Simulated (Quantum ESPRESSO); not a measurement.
# Phonon transport in NaCl (Fm-3m) with pw.x and phono3py, part 3 of 5

Aim: the lattice thermal conductivity of NaCl, from forces on displaced supercells.

Experimental results on record:
- thermal conductivity 7.1 W/m/K near room temperature (given in “Combining the AFLOW GIBBS and Elastic Libraries to efficiently and robustly screen thermo-mechanical properties of solids”, 2017, arXiv:1611.05714)
- thermal conductivity 7.1 W/m/K near room temperature (given in “Predicting the lattice thermal conductivity of solids by solving the Boltzmann transport equation: AFLOW - AAPL an automated, accurate and efficient framework”, 2017, arXiv:1611.05481)

Quantum ESPRESSO 7.5; DFT PBEsol, scalar-relativistic, plane waves, GBRV ultrasoft pseudopotentials.

So far. Step 2 (A first coarse run): The start is under -0.16 GPa at this level and looks like an insulator or semiconductor on this mesh. Step 3 (Finding the static equilibrium): After the last step pw.x solved the final cell once more on a basis chosen for it, which moves the energy without moving the atoms. The relaxed cell has a = 5.608 Å (conventional setting).

The database entry behind the starting cell differs from later determinations by our own check (an axis about 0.4 % short against later determinations), so it need not match the best structure at ambient conditions.

### Step 4. Ground state at this cell

A tight ground state at this cell gives the energy of this member; its pressure is the stress at this cutoff, which can carry an offset from the finite basis.

The input, scf.in:

```
 &control
    calculation='scf',
    prefix='x',
    outdir='./tmp',
    pseudo_dir='./pseudo',
    tprnfor=.true.,
    tstress=.true.,
 /
 &system
    ibrav=0,
    nat=2,
    ntyp=2,
    ecutwfc=45.0,
    ecutrho=270.0,
    occupations='fixed',
    nbnd=10,
 /
 &electrons
    conv_thr=1.0d-12,
    mixing_beta=0.7,
    electron_maxstep=100,
 /
ATOMIC_SPECIES
 Na     22.9898  Na.upf
 Cl     35.4500  Cl.upf
CELL_PARAMETERS angstrom
     0.000000000    2.804000000    2.804000000
     2.804000000    0.000000000    2.804000000
     2.804000000    2.804000000    0.000000000
ATOMIC_POSITIONS crystal
 Na     0.000000000   0.000000000   0.000000000
 Cl     0.500000000   0.500000000   0.500000000
K_POINTS automatic
 8 8 8 0 0 0
```

Started as:

```
$ OMP_NUM_THREADS=1 mpirun -n 8 pw.x -nk 8 -in scf.in > scf.out
```

Output:

```text
[banner, memory and clock lines left out]
Program PWSCF v.7.5

     Message from routine setup:
     using ibrav=0 with symmetry is DISCOURAGED, use correct ibrav instead

     G-vector sticks info

     bravais-lattice index     =            0
     lattice parameter (alat)  =       7.4936  a.u.
     unit-cell volume          =     297.5505 (a.u.)^3
     number of atoms/cell      =            2
     number of atomic types    =            2
     number of electrons       =        16.00
     number of Kohn-Sham states=           10
     kinetic-energy cutoff     =      45.0000  Ry
     charge density cutoff     =     270.0000  Ry
     scf convergence threshold =      1.0E-12
     mixing beta               =       0.7000
     number of iterations used =            8  plain     mixing
     Exchange-correlation= SLA  PW   PSX  PSC
                           (   1   4  10   8   0   0   0)

     celldm(1)=   7.493624  celldm(2)=   0.000000  celldm(3)=   0.000000
     celldm(4)=   0.000000  celldm(5)=   0.000000  celldm(6)=   0.000000

     crystal axes: (cart. coord. in units of alat)
               a(1) = (   0.000000   0.707107   0.707107 )
               a(2) = (   0.707107   0.000000   0.707107 )
               a(3) = (   0.707107   0.707107   0.000000 )

     reciprocal axes: (cart. coord. in units 2 pi/alat)
               b(1) = ( -0.707107  0.707107  0.707107 )
               b(2) = (  0.707107 -0.707107  0.707107 )
               b(3) = (  0.707107  0.707107 -0.707107 )

     PseudoPot. # 1 for Na read from file:
     ./pseudo/Na.upf
     Pseudo is Ultrasoft, Zval =  9.0
     Using radial grid of  819 points,  5 beta functions with:
                l(1) =   0
                l(2) =   0
                l(3) =   1
                l(4) =   1
                l(5) =   2
     Q(r) pseudized with  8 coefficients,  rinner =    1.250   1.250   1.250
                                                       1.250   1.250

     PseudoPot. # 2 for Cl read from file:
     ./pseudo/Cl.upf
     Pseudo is Ultrasoft + core correction, Zval =  7.0
     Using radial grid of  909 points,  6 beta functions with:
                l(1) =   0
                l(2) =   0
                l(3) =   1
                l(4) =   1
                l(5) =   2
                l(6) =   2
     Q(r) pseudized with  8 coefficients,  rinner =    1.300   1.300   1.300
                                                       1.300   1.300

     atomic species   valence    mass     pseudopotential
     Na                9.00    22.98980     Na( 1.00)
     Cl                7.00    35.45000     Cl( 1.00)

     48 Sym. Ops., with inversion, found

   Cartesian axes

     site n.     atom                  positions (alat units)
         1        Na     tau(   1) = (   0.0000000   0.0000000   0.0000000  )
         2        Cl     tau(   2) = (   0.7071068   0.7071068   0.7071068  )

     number of k points=    29
                       cart. coord. in units 2pi/alat
        k(    1) = (   0.0000000   0.0000000   0.0000000), wk =   0.0039062
        k(    2) = (   0.0883883   0.0883883  -0.0883883), wk =   0.0312500
        k(    3) = (   0.1767767   0.1767767  -0.1767767), wk =   0.0312500
        k(    4) = (   0.2651650   0.2651650  -0.2651650), wk =   0.0312500
        k(    5) = (  -0.3535534  -0.3535534   0.3535534), wk =   0.0156250
        k(    6) = (   0.1767767   0.0000000   0.0000000), wk =   0.0234375
        k(    7) = (   0.2651650   0.0883883  -0.0883883), wk =   0.0937500
        k(    8) = (   0.3535534   0.1767767  -0.1767767), wk =   0.0937500
        k(    9) = (  -0.2651650  -0.4419417   0.4419417), wk =   0.0937500
        k(   10) = (  -0.1767767  -0.3535534   0.3535534), wk =   0.0937500
        k(   11) = (  -0.0883883  -0.2651650   0.2651650), wk =   0.0937500
        k(   12) = (   0.0000000  -0.1767767   0.1767767), wk =   0.0468750
        k(   13) = (   0.3535534   0.0000000   0.0000000), wk =   0.0234375
        k(   14) = (   0.4419417   0.0883883  -0.0883883), wk =   0.0937500
        k(   15) = (  -0.1767767  -0.5303301   0.5303301), wk =   0.0937500
        k(   16) = (  -0.0883883  -0.4419417   0.4419417), wk =   0.0937500
[...]
k(   22) = (   0.3535534   0.1767767   0.0000000), wk =   0.0937500
        k(   23) = (  -0.2651650  -0.4419417   0.6187184), wk =   0.1875000
        k(   24) = (  -0.1767767  -0.3535534   0.5303301), wk =   0.0937500
        k(   25) = (  -0.1767767  -0.5303301   0.7071068), wk =   0.0937500
        k(   26) = (  -0.0883883  -0.4419417   0.6187184), wk =   0.1875000
        k(   27) = (   0.0000000  -0.3535534   0.5303301), wk =   0.0937500
        k(   28) = (  -0.7071068   0.1767767  -0.0000000), wk =   0.0468750
        k(   29) = (  -0.7071068   0.3535534   0.0000000), wk =   0.0234375

     Dense  grid:    22227 G-vectors     FFT dimensions: (  40,  40,  40)

     Smooth grid:    12051 G-vectors     FFT dimensions: (  36,  36,  36)

     Initial potential from superposition of free atoms

     starting charge      15.9936, renormalised to      16.0000

     negative rho (up, down):  1.508E-02 0.000E+00
     Starting wfcs are    9 randomized atomic wfcs +    1 random wfcs

     per-process dynamical memory:    21.7 Mb

     Self-consistent Calculation

     iteration #  1     ecut=    45.00 Ry     beta= 0.70
     Davidson diagonalization with overlap
     ethr =  1.00E-02,  avg # of iterations =  5.3

     Threshold (ethr) on eigenvalues was too large:
     Diagonalizing with lowered threshold

     Davidson diagonalization with overlap
     ethr =  2.72E-04,  avg # of iterations =  2.5

     negative rho (up, down):  1.552E-02 0.000E+00

     total energy              =    -128.61998024 Ry
     estimated scf accuracy    <       0.04131931 Ry

     iteration #  2     ecut=    45.00 Ry     beta= 0.70
     Davidson diagonalization with overlap
     ethr =  2.58E-04,  avg # of iterations =  2.4

     negative rho (up, down):  1.499E-02 0.000E+00

     total energy              =    -128.63101777 Ry
     estimated scf accuracy    <       0.00866982 Ry

     iteration #  3     ecut=    45.00 Ry     beta= 0.70
     Davidson diagonalization with overlap
     ethr =  5.42E-05,  avg # of iterations =  2.7

     negative rho (up, down):  1.471E-02 0.000E+00

     total energy              =    -128.63267153 Ry
     estimated scf accuracy    <       0.00018776 Ry

     iteration #  4     ecut=    45.00 Ry     beta= 0.70
     Davidson diagonalization with overlap
     ethr =  1.17E-06,  avg # of iterations =  6.0

     negative rho (up, down):  1.475E-02 0.000E+00

     total energy              =    -128.63269833 Ry
     estimated scf accuracy    <       0.00001721 Ry

     iteration #  5     ecut=    45.00 Ry     beta= 0.70
     Davidson diagonalization with overlap
     ethr =  1.08E-07,  avg # of iterations =  2.2

     negative rho (up, down):  1.477E-02 0.000E+00

     total energy              =    -128.63270080 Ry
     estimated scf accuracy    <       0.00000124 Ry

     iteration #  6     ecut=    45.00 Ry     beta= 0.70
     Davidson diagonalization with overlap
     ethr =  7.73E-09,  avg # of iterations =  3.4

     negative rho (up, down):  1.475E-02 0.000E+00

     total energy              =    -128.63270163 Ry
     estimated scf accuracy    <       0.00000035 Ry

     iteration #  7     ecut=    45.00 Ry     beta= 0.70
     Davidson diagonalization with overlap
     ethr =  2.17E-09,  avg # of iterations =  2.1

     negative rho (up, down):  1.475E-02 0.000E+00

     total energy              =    -128.63270168 Ry
     estimated scf accuracy    <          5.1E-09 Ry

     iteration #  8     ecut=    45.00 Ry     beta= 0.70
     Davidson diagonalization with overlap
     ethr =  3.19E-11,  avg # of iterations =  3.6

     negative rho (up, down):  1.475E-02 0.000E+00

     total energy              =    -128.63270169 Ry
     estimated scf accuracy    <          9.0E-10 Ry

     iteration #  9     ecut=    45.00 Ry     beta= 0.70
     Davidson diagonalization with overlap
     ethr =  5.64E-12,  avg # of iterations =  2.1

     negative rho (up, down):  1.475E-02 0.000E+00

     total energy              =    -128.63270169 Ry
     estimated scf accuracy    <          4.3E-11 Ry

     iteration # 10     ecut=    45.00 Ry     beta= 0.70
     Davidson diagonalization with overlap
     ethr =  2.69E-13,  avg # of iterations =  3.4

     negative rho (up, down):  1.475E-02 0.000E+00

     End of self-consistent calculation

          k = 0.0000 0.0000 0.0000 (  1471 PWs)   bands (ev):

   -47.5091 -19.5919 -19.5919 -19.5919 -11.6128   1.0697   1.0697   1.0697
     6.0648  11.9874

          k = 0.0884 0.0884-0.0884 (  1495 PWs)   bands (ev):

   -47.5090 -19.5968 -19.5922 -19.5922 -11.5627   0.6786   1.0262   1.0262
     6.5756  11.4509

          k = 0.1768 0.1768-0.1768 (  1507 PWs)   bands (ev):

   -47.5086 -19.6085 -19.5931 -19.5931 -11.4381  -0.0866   0.9247   0.9247
     7.5507  10.9266

          k = 0.2652 0.2652-0.2652 (  1504 PWs)   bands (ev):

   -47.5083 -19.6201 -19.5939 -19.5939 -11.3080  -0.7158   0.8278   0.8278
     8.0873  11.2618

          k =-0.3536-0.3536 0.3536 (  1502 PWs)   bands (ev):

   -47.5082 -19.6248 -19.5942 -19.5942 -11.2523  -0.9524   0.7888   0.7888
     8.1631  11.7036

          k = 0.1768 0.0000 0.0000 (  1491 PWs)   bands (ev):

   -47.5089 -19.5965 -19.5932 -19.5932 -11.5473   0.6539   0.9667   0.9667
     6.7439  11.1542

          k = 0.2652 0.0884-0.0884 (  1509 PWs)   bands (ev):

   -47.5087 -19.6048 -19.5945 -19.5939 -11.4508   0.0974   0.8563   0.8653
     7.5930  10.6012

          k = 0.3536 0.1768-0.1768 (  1497 PWs)   bands (ev):

   -47.5083 -19.6155 -19.5953 -19.5951 -11.3254  -0.5034   0.7174   0.7618
     8.3551  10.6981

          k =-0.2652-0.4419 0.4419 (  1516 PWs)   bands (ev):

   -47.5081 -19.6220 -19.5965 -19.5952 -11.2455  -0.8309   0.5925   0.7344
     8.5585  11.1611

          k =-0.1768-0.3536 0.3536 (  1508 PWs)   bands (ev):

   -47.5082 -19.6206 -19.5973 -19.5943 -11.2625  -0.7582   0.5621   0.7879
     8.5587  11.2181

          k =-0.0884-0.2652 0.2652 (  1516 PWs)   bands (ev):

   -47.5084 -19.6124 -19.5967 -19.5930 -11.3652  -0.3214   0.6530   0.8949
     8.1906  10.7046

          k = 0.0000-0.1768 0.1768 (  1498 PWs)   bands (ev):

   -47.5088 -19.6025 -19.5946 -19.5921 -11.4890   0.2714   0.8459   0.9953
     7.2593  10.9326

          k = 0.3536 0.0000 0.0000 (  1491 PWs)   bands (ev):

   -47.5085 -19.6057 -19.5964 -19.5964 -11.3963  -0.0557   0.7354   0.7354
     8.0838   9.9714

          k = 0.4419 0.0884-0.0884 (  1517 PWs)   bands (ev):

   -47.5082 -19.6116 -19.5983 -19.5977 -11.3044  -0.3908   0.5491   0.6350
     8.7323   9.7481

          k =-0.1768-0.5303 0.5303 (  1515 PWs)   bands (ev):

   -47.5080 -19.6159 -19.6013 -19.5976 -11.2284  -0.5835   0.2595   0.6087
[...]
k =-0.0884-0.4419 0.4419 (  1515 PWs)   bands (ev):

   -47.5080 -19.6162 -19.6038 -19.5962 -11.2151  -0.5575   0.0686   0.6696
[...]
k = 0.0000-0.3536 0.3536 (  1522 PWs)   bands (ev):

[...]
k = 0.5303-0.0000 0.0000 (  1524 PWs)   bands (ev):

[...]
k =-0.0884-0.6187 0.6187 (  1522 PWs)   bands (ev):

[...]
k = 0.0000-0.5303 0.5303 (  1514 PWs)   bands (ev):

[...]
k =-0.7071 0.0000 0.0000 (  1524 PWs)   bands (ev):

[...]
k = 0.3536 0.1768 0.0000 (  1520 PWs)   bands (ev):

   -47.5084 -19.6102 -19.5980 -19.5945 -11.3567  -0.2429   0.5771   0.8027
     8.4336  10.2307

          k =-0.2652-0.4419 0.6187 (  1514 PWs)   bands (ev):

   -47.5081 -19.6158 -19.6004 -19.5958 -11.2597  -0.5458   0.3437   0.6896
     9.1216  10.5251

          k =-0.1768-0.3536 0.5303 (  1530 PWs)   bands (ev):

   -47.5080 -19.6183 -19.6010 -19.5967 -11.2186  -0.6678   0.2609   0.6338
     9.2416  10.5549

          k =-0.1768-0.5303 0.7071 (  1527 PWs)   bands (ev):

   -47.5080 -19.6131 -19.6015 -19.5991 -11.2381  -0.5046   0.3347   0.5104
     9.1855   9.6328

          k =-0.0884-0.4419 0.6187 (  1519 PWs)   bands (ev):

   -47.5079 -19.6123 -19.6053 -19.5999 -11.1971  -0.4333   0.0097   0.4537
     9.5508  10.1158

          k = 0.0000-0.3536 0.5303 (  1525 PWs)   bands (ev):

   -47.5080 -19.6129 -19.6060 -19.5980 -11.2062  -0.3933  -0.0688   0.5457
     9.9676  10.2230

          k =-0.7071 0.1768-0.0000 (  1520 PWs)   bands (ev):

   -47.5079 -19.6124 -19.6029 -19.6021 -11.1935  -0.5455   0.2407   0.3580
     9.0573   9.4152

          k =-0.7071 0.3536 0.0000 (  1540 PWs)   bands (ev):

   -47.5079 -19.6077 -19.6077 -19.6034 -11.1842  -0.1842  -0.1842   0.2764
     9.8528  10.6111

     highest occupied, lowest unoccupied level (ev):     1.0697    6.0648

!    total energy              =    -128.63270169 Ry
     estimated scf accuracy    <          8.3E-14 Ry

     The total energy is the sum of the following terms:
     one-electron contribution =     -80.96199233 Ry
     hartree contribution      =      45.07960268 Ry
     xc contribution           =     -23.55167151 Ry
     ewald contribution        =     -69.19864053 Ry

     convergence has been achieved in  10 iterations

     negative rho (up, down):  1.475E-02 0.000E+00

     Forces acting on atoms (cartesian axes, Ry/au):

     atom    1 type  1   force =     0.00000000    0.00000000   -0.00000000
     atom    2 type  2   force =     0.00000000    0.00000000   -0.00000000

     Total force =     0.000000     Total SCF correction =     0.000000

     Computing stress (Cartesian axis) and pressure

     negative rho (up, down):  1.475E-02 0.000E+00
          total   stress  (Ry/bohr**3)                   (kbar)     P=        0.03
   0.00000017   0.00000000   0.00000000            0.03        0.00        0.00
   0.00000000   0.00000017   0.00000000            0.00        0.03        0.00
   0.00000000   0.00000000   0.00000017            0.00        0.00        0.03

     XML data file, charge density, pseudopotentials, collected wavefunctions
```

Elapsed: 5.7 s, on 8 MPI ranks of Arm Neoverse N1, shared host.

This step gave:

```
pressure : 0.003000 GPa
```

On a basis chosen for the relaxed cell the pressure is 0.0030 GPa, small enough for phonons.

(Part 3 of 5 ends here.)

[Logs are printed without paths, hosts, clocks, repeated set-up lines and the standing remarks that a program may print on its own settings, such as how far it seeks lower states.]

[Hosts, paths, dates, database ids (printed as entryN), source tags and the programs' standing remarks are cut or masked in the printed files.]

[A step with changed settings may run another functional than the one named; its input shows which.]

[Of the runs on displaced cells, only some may be shown.]
